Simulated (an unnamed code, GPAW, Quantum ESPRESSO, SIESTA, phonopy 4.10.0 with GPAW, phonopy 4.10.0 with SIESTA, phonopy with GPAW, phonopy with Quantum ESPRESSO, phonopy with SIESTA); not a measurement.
# Pt (Fm-3m): bases and programs for finite displacements, part 2 of 2

Wanted: supercells of Pt (Fm-3m) of one size, with several sources of forces.

Quantum ESPRESSO 7.5; DFT LDA, scalar-relativistic, plane waves, JTH PAW pseudopotentials (first level; the others are named where they enter).

So far, highest frequency (cm⁻¹): step 5 (force constants by phonopy, Quantum ESPRESSO LDA (own cell)) 205; step 8 (from forces to phonons, GPAW LDA (own cell)) 200.

## 9. Side by side: Quantum ESPRESSO LDA JTH PAW 40 (own cell) and GPAW LDA 600 (own cell)

Modes are matched by rank at each shared wavevector, so modes of unlike symmetry can be paired where their order differs.

Worked out from the results:

| Item | Value |
| --- | --- |
| root-mean-square difference | 2.68 cm⁻¹ |
| largest difference | 4.22 cm⁻¹ |
| root-mean-square difference on the path | 2.4 cm⁻¹ |
| largest difference on the path | 4.3 cm⁻¹ |

Mode numbers are those of the first run; the acoustic modes at Γ are left out. Frequencies side by side, by row:

```
q (reciprocal lattice)  mode  Quantum ESPRESSO LDA JTH PAW 40 (own cell) (cm⁻¹)  GPAW LDA 600 (own cell) (cm⁻¹)
              -0.5 0 0     1                                               97.3                           96.36
              -0.5 0 0     2                                               97.3                           96.36
              -0.5 0 0     3                                              204.7                           200.4
           -0.5 -0.5 0     1                                              133.7                           131.9
           -0.5 -0.5 0     2                                              133.7                           131.9
           -0.5 -0.5 0     3                                                200                           195.9
```

Lines: Quantum ESPRESSO LDA JTH PAW 40 (own cell). Phonon branches along the path, in cm⁻¹:

```
  point  branch 1  branch 2  branch 3
      Γ         0         0         0
halfway        97        97       143
      X       134       134       200
halfway       131       143       196
      U       124       162       185
      K       124       162       185
halfway        75       110       155
      Γ         0         0         0
halfway        69        69       145
      L        97        97       205
halfway       112       139       192
      W       135       171       171
halfway       135       146       192
      X       134       134       200
```

The same for GPAW LDA 600 (own cell):

```
point  branch 1  branch 2  branch 3
    Γ         0         0         0
    X       132       132       196
    U       122       159       181
    K       122       159       181
    Γ         0         0         0
    L        96        96       200
    W       134       168       168
    X       132       132       196
```

The first set of phonon branches as a text plot (rows in cm⁻¹):

```
    200 |           ***                         *****          **
    192 |          *   **                      *     **      **
    183 |         *      *                             **   *
    175 |        *        *****               *          ***
    166 |                 ***  *             *          ** *
    158 |       *        *   *  *                      *    *
    149 |               *                                    *
    141 |      *       *      *  *          *         *       **
    132 |          ******                            *   ********
    124 |     *   *      *     *           *           **
    115 |        *        ***     *                 * *
    107 |       *            *  *                  * *
     98 |    * *              *           *     *****
     90 |                        * *           *
     81 |   * *                *         *   **
     72 |    *                  * *         *
     64 |                        *  *
     55 |  **                     **    *  *
     47 |                                 *
     38 |  *                       **    *
     30 | *                         ***
     21 | *                          ** *
     13 |                            **
      4 |*                             *
         Γ           X   K             Γ         L        W     X
```

Differences on the mesh leave out the acoustic modes at Γ and count each listed wavevector once.

The largest difference on the solved modes is 4.2 cm⁻¹, 2.1 % of the first level's highest frequency, between 205 and 200 cm⁻¹ as paired by rank.

## 10. The level's own cell, SIESTA LDA DZP

A level has its own equilibrium cell, which is sought here; levels that aren't relaxed below take the first one's cell. Strictly confined atomic orbitals (DZP) keep the basis small; forces then carry an error of the basis and a ripple from the real-space grid.

This step: DFT LDA, numerical atomic orbitals (DZP), PseudoDojo norm-conserving pseudopotentials converted to PSML (SIESTA 5.4.2).

Input file relax.py:

```python
import os
import numpy as np
from ase.io import read, write
from ase.units import Rydberg
from ase.calculators.siesta import Siesta
from ase.calculators.siesta.parameters import Species
from ase.constraints import FixSymmetry
from ase.optimize import BFGS
from ase.filters import FrechetCellFilter

def calculator(label):
    return Siesta(label='siesta', directory=label, command='mpirun -n 4 siesta < PREFIX.fdf > PREFIX.out', xc='PW92', basis_set='DZP',
                  energy_shift=0.005 * Rydberg, mesh_cutoff=800 * Rydberg, spin='non-polarized', pseudo_path=os.path.abspath('pseudo'), symlink_pseudos=True,
                  species=[Species(symbol=e, basis_set='DZP', pseudopotential=e + '.psml') for e in ['Pt']],
                  fdf_arguments={'kgrid.MonkhorstPack': ['18 0 0 0.0', '0 18 0 0.0', '0 0 18 0.0'], 'SCF.DM.Tolerance': 1e-6, 'MaxSCFIterations': 200, 'SCF.MustConverge': True,
                                 'ElectronicTemperature': '0.1 eV', 'SCF.Mixer.Weight': 0.2, 'SCF.Mixer.History': 8, 'Diag.ParallelOverK': True,
                                 'Grid.CellSampling': ['0.5 0.5 0.0', '0.5 0.0 0.5', '0.0 0.5 0.5']})

atoms = read('POSCAR')
atoms.set_constraint(FixSymmetry(atoms, symprec=1e-3))
atoms.calc = calculator('relax')
opt = BFGS(FrechetCellFilter(atoms), trajectory='relax.traj')
if not opt.run(fmax=0.002, steps=80):
    raise RuntimeError('relaxation not converged')
print('cell', atoms.cell.cellpar().round(4), 'volume per atom', round(atoms.get_volume() / len(atoms), 4))
```

Input file POSCAR:

```
Pt
 1.0000000000000000
     0.0000000000000000    1.9488922999999994    1.9488922999999998
     1.9488922999999998    0.0000000000000000    1.9488922999999996
     1.9488922999999998    1.9488922999999996    0.0000000000000000
 Pt 
   1
Direct
  0.0000000000000000  0.0000000000000000  0.0000000000000000
```

Started as:

```sh
python relax.py
```

The log of the run:

```text
[clock times left out]
Step          Energy          fmax
BFGS:    0    -3555.538742        0.033834
BFGS:    1    -3555.538761        0.007775
BFGS:    2    -3555.538762        0.000839
cell [ 2.7551  2.7551  2.7551 60.     60.     60.    ] volume per atom 14.787
```

Hardly anything moved in the relaxation; the energy changed by under 0.2 meV an atom.

Numbers from this step:

```yaml
volume_per_atom: 14.79 Å³
```

Its volume is 0.1 % below that of the first level.

## 11. Displaced cells, SIESTA LDA DZP (own cell)

Input file forces.py:

```python
import os
import numpy as np
from ase.io import read, write
from ase.units import Rydberg
from ase.calculators.siesta import Siesta
from ase.calculators.siesta.parameters import Species
from glob import glob

def calculator(label):
    return Siesta(label='siesta', directory=label, command='mpirun -n 4 siesta < PREFIX.fdf > PREFIX.out', xc='PW92', basis_set='DZP',
                  energy_shift=0.005 * Rydberg, mesh_cutoff=800 * Rydberg, spin='non-polarized', pseudo_path=os.path.abspath('pseudo'), symlink_pseudos=True,
                  species=[Species(symbol=e, basis_set='DZP', pseudopotential=e + '.psml') for e in ['Pt']],
                  fdf_arguments={'kgrid.MonkhorstPack': ['8 0 0 0.0', '0 8 0 0.0', '0 0 8 0.0'], 'SCF.DM.Tolerance': 1e-6, 'MaxSCFIterations': 200, 'SCF.MustConverge': True,
                                 'ElectronicTemperature': '0.1 eV', 'SCF.Mixer.Weight': 0.2, 'SCF.Mixer.History': 8, 'Diag.ParallelOverK': True,
                                 'Grid.CellSampling': ['0.5 0.5 0.0', '0.5 0.0 0.5', '0.0 0.5 0.5']})

forces = []
for name in sorted(glob('POSCAR-*')):
    atoms = read(name, format='vasp')
    atoms.calc = calculator(name.replace('POSCAR', 'disp'))
    forces.append(atoms.get_forces())
    print(name, 'energy', round(atoms.get_potential_energy(), 6), 'eV  largest force', round(float(abs(forces[-1]).max()), 5), 'eV/A', flush=True)
np.save('forces.npy', np.array(forces))
```

Input file POSCAR:

```
Pt
 1.0000000000000000
     0.0000000000000000    1.9481265000000001    1.9481264999999999
     1.9481264999999992    0.0000000000000000    1.9481265000000003
     1.9481264999999999    1.9481265000000003    0.0000000000000000
 Pt 
   1
Direct
  0.0000000000000000  0.0000000000000000  0.0000000000000000
```

Input file displace.py:

```python
import phonopy
from phonopy.interface.calculator import read_crystal_structure, write_supercells_with_displacements

cell, info = read_crystal_structure('POSCAR', interface_mode='vasp')
ph = phonopy.Phonopy(cell, supercell_matrix=[2, 2, 2], primitive_matrix='P')
ph.generate_displacements(distance=0.02)
write_supercells_with_displacements('vasp', ph.supercell, ph.supercells_with_displacements)
ph.save('phonopy_disp.yaml')
print(len(ph.supercells_with_displacements), 'displaced supercells of', len(ph.supercell), 'atoms')
```

Started as:

```sh
python displace.py
python forces.py
```

The log of the run:

```text
POSCAR-001 energy -28443.874191 eV  largest force 0.2332 eV/A
```

Numbers from this step:

```
net force left over, by displaced cell : 1.90e-4 eV/Å
```

The largest force component is 0.23 eV/Å.

## 12. Force constants by phonopy, SIESTA LDA DZP (own cell)

Input file phonons.py:

```python
import numpy as np
import phonopy

ph = phonopy.load('phonopy_disp.yaml', produce_fc=False, is_nac=False)
f = np.load('forces.npy')
ph.forces = f - f.mean(axis=1, keepdims=True)
ph.produce_force_constants()
ph.symmetrize_force_constants()
ph.run_mesh([2, 2, 2], is_gamma_center=True)
for q, w, x in zip(ph.mesh.qpoints, ph.mesh.weights, ph.mesh.frequencies):
    print('q', np.round(q, 4), 'weight', w, 'THz', np.round(x, 3))
ph.run_mesh([15, 15, 15], is_gamma_center=True)
ph.run_thermal_properties(temperatures=[100, 300], cutoff_frequency=0.05)
for t, F, S, C in zip(*ph.thermal_properties.thermal_properties):
    print(f'T {t:.0f} K  F {F:.3f} kJ/mol  S {S:.3f} J/K/mol  Cv {C:.3f} J/K/mol')
```

Started as:

```sh
python phonons.py
```

The log of the run:

```text
q [0. 0. 0.] weight 1 THz [-0. -0.  0.]
q [-0.5  0.   0. ] weight 4 THz [2.94  2.94  6.811]
q [-0.5 -0.5  0. ] weight 3 THz [4.227 4.227 6.681]
T 100 K  F 2.154 kJ/mol  S 12.390 J/K/mol  Cv 17.464 J/K/mol
T 300 K  F -3.004 kJ/mol  S 36.037 J/K/mol  Cv 23.875 J/K/mol
```

Numbers from this step:

- lowest mode on the q mesh (acoustic ones at the zone centre apart): 98.08 cm⁻¹

Frequencies (cm⁻¹) at each irreducible wavevector; negative means imaginary. Frequencies by wavevector:

```
q (fractions)  star  mode 1  mode 2  mode 3
        0 0 0     1       0       0       0
     -0.5 0 0     4   98.08   98.08   227.2
  -0.5 -0.5 0     3     141     141   222.8
```

Phonopy, no LO-TO term. The phonon branches at the labelled points (cm⁻¹):

```
    point  branch 1  branch 2  branch 3
        Γ         0         0         0
  halfway       102       102       159
        X       141       141       223
  halfway       138       152       218
        U       129       175       204
jump to K       129       175       204
  halfway        74       118       172
        Γ         0         0         0
  halfway        69        69       161
        L        98        98       227
  halfway       116       150       212
        W       142       188       188
  halfway       142       156       213
        X       141       141       223
```

The phonon branches as a text plot (rows in cm⁻¹):

```
    222 |           ****                        *****          **
    213 |          *    *                      *     **      **
    204 |         *      *                             *    *
    194 |        *        *****               *         ** *
    185 |                 ***  *             *           ***
    175 |       *        *      *                       *   *
    166 |                    *                         *     *
    156 |      *        *     *  *          *                 *
    147 |             **                              *   ***  *
    137 |     *    ******      *           *         *  **   ****
    128 |        **      *        *                    *
    118 |                 ***   *                   * *
    109 |    *  *            *            *        * *
     99 |      *              *  * *            *****
     90 |   * *                *         *     *
     80 |                         *          **
     71 |    *                  *   *       *
     62 |  *                     * *    *  *
     52 |   *                     *       *
     43 |  *                       **
     33 | *                          **  *
     24 | *                         *** *
     14 |                            **
      5 |*                             *
         Γ           X  U|K            Γ         L        W     X
```

The highest mode goes from 205 cm⁻¹ in the first level to 227 cm⁻¹, in a cell 0.1 % smaller, far more than the cell should explain.

## 13. Side by side: Quantum ESPRESSO LDA JTH PAW 40 (own cell) and SIESTA LDA DZP (own cell)

Modes are paired by rank here, not by symmetry.

Worked out from the results:

- root-mean-square difference: 13.76 cm⁻¹
- largest difference: 22.82 cm⁻¹
- root-mean-square difference on the path: 12.2 cm⁻¹
- largest difference on the path: 22.8 cm⁻¹

Mode numbers are those of the first run; the acoustic modes at Γ are left out. Frequencies side by side, by row:

```
q (reciprocal lattice)  mode  Quantum ESPRESSO LDA JTH PAW 40 (own cell) (cm⁻¹)  SIESTA LDA DZP (own cell) (cm⁻¹)
              -0.5 0 0     1                                               97.3                             98.08
              -0.5 0 0     2                                               97.3                             98.08
              -0.5 0 0     3                                              204.7                             227.2
           -0.5 -0.5 0     1                                              133.7                               141
           -0.5 -0.5 0     2                                              133.7                               141
           -0.5 -0.5 0     3                                                200                             222.8
```

Lines: Quantum ESPRESSO LDA JTH PAW 40 (own cell). Phonon branches along the path, in cm⁻¹:

```
  point  branch 1  branch 2  branch 3
      Γ         0         0         0
halfway        97        97       143
      X       134       134       200
halfway       131       143       196
      U       124       162       185
      K       124       162       185
halfway        75       110       155
      Γ         0         0         0
halfway        69        69       145
      L        97        97       205
halfway       112       139       192
      W       135       171       171
halfway       135       146       192
      X       134       134       200
```

The same for SIESTA LDA DZP (own cell):

```
point  branch 1  branch 2  branch 3
    Γ         0         0         0
    X       141       141       223
    U       129       175       204
    K       129       175       204
    Γ         0         0         0
    L        98        98       227
    W       142       188       188
    X       141       141       223
```

The first set of phonon branches as a text plot (rows in cm⁻¹):

```
    222 |
    213 |
    204 |            **                          ****           *
    194 |          **  **                       *    **      ***
    185 |         *      *                     *       *    *
    175 |        *        *****               *         ****
    166 |                 ***  *             *          ** *
    156 |       *        *   *  *                      *    *
    147 |      *       **                   *                **
    137 |           ***       *  *                    *   *******
    128 |     *   **   ***     *           *         *  **
    118 |        *        **      *                    *
    109 |       *           *   *                   ***
     99 |    * *             **           *      ****
     90 |                      * * *           **
     80 |   * *                   *      *   **
     71 |    *                  *           *
     62 |                        * **      *
     52 |  **                     *     * *
     43 |                          **
     33 |  *                         **  *
     24 | *                         *** *
     14 | *                          **
      5 |*                             *
         Γ           X   K             Γ         L        W     X
```

Differences on the mesh leave out the acoustic modes at Γ and count each listed wavevector once.

The largest difference on the solved modes is 22.8 cm⁻¹, 11 % of the first level's highest frequency, between 200 and 223 cm⁻¹ as paired by rank.

## 14. All levels side by side

Results are set side by side.

No LO-TO term in any row. Ladder, by row:

```
                                     level  volume (Å³/atom)  highest (cm⁻¹)  mean of the real modes (cm⁻¹)  deepest imaginary point, path included (cm⁻¹; 0: none)  zero-point energy (eV/cell)  supercell
Quantum ESPRESSO LDA JTH PAW 40 (own cell)              14.8           204.7                          134.5                                                       0                      0.02501      2x2x2
                   GPAW LDA 600 (own cell)             14.72           200.4                          132.3                                                       0                       0.0246      2x2x2
                 SIESTA LDA DZP (own cell)             14.79           227.2                          144.6                                                       0                      0.02689      2x2x2
```

The highest mode spans 200.4 to 227.2 cm⁻¹ over the rows.

## 15. Summary of results

```json
{
 "space group after relaxation": "Fm-3m",
 "lowest mode on the q mesh (acoustic ones at the zone centre apart) (first level)": "97.3 cm⁻¹",
 "highest frequency, Quantum ESPRESSO LDA JTH PAW 40 (own cell)": "204.7 cm⁻¹",
 "highest frequency, GPAW LDA 600 (own cell)": "200.4 cm⁻¹",
 "highest frequency, SIESTA LDA DZP (own cell)": "227.2 cm⁻¹"
}
```

What this shows: Each in its own relaxed cell, GPAW LDA 600 misses Quantum ESPRESSO LDA JTH PAW 40 by 1.3 %, and SIESTA LDA DZP, the farthest, misses it by 6.7 % of its highest frequency (root mean square). With Quantum ESPRESSO LDA, Pt is stable on the wavevectors solved, and its spectrum reaches 205 cm⁻¹. GPAW LDA 600 (own cell) and SIESTA LDA DZP (own cell) stand 8.0 % apart by the same measure. Where modes are paired by rank, a crossing of modes can hide larger changes than these shares show. These are harmonic frequencies at zero temperature: anharmonic shifts and linewidths and thermal expansion are left out. Spin-orbit coupling is left out, which can matter for the heavy elements here. In a metal the frequencies hang on the k mesh and the smearing, most of all near Kohn anomalies. The unnamed code's run uses PAW files made for PBE under another functional. The q mesh stands for a supercell only 5.5 Å across, so branches between the solved wavevectors are rough. The electrons are smeared by 0.1 eV in the forces, which acts like an electron temperature; in a metal or semimetal, modes can move by several per cent with it and with the k mesh.

[Host names and launcher messages were left out of these logs when they were recorded.]

[Logs are printed without paths, hosts, clocks, repeated set-up lines and the standing remarks that a program may print on its own settings, such as how far it seeks lower states.]

[Hosts, paths, dates, database ids (printed as entryN), source tags and the programs' standing remarks are cut or masked in the printed files.]
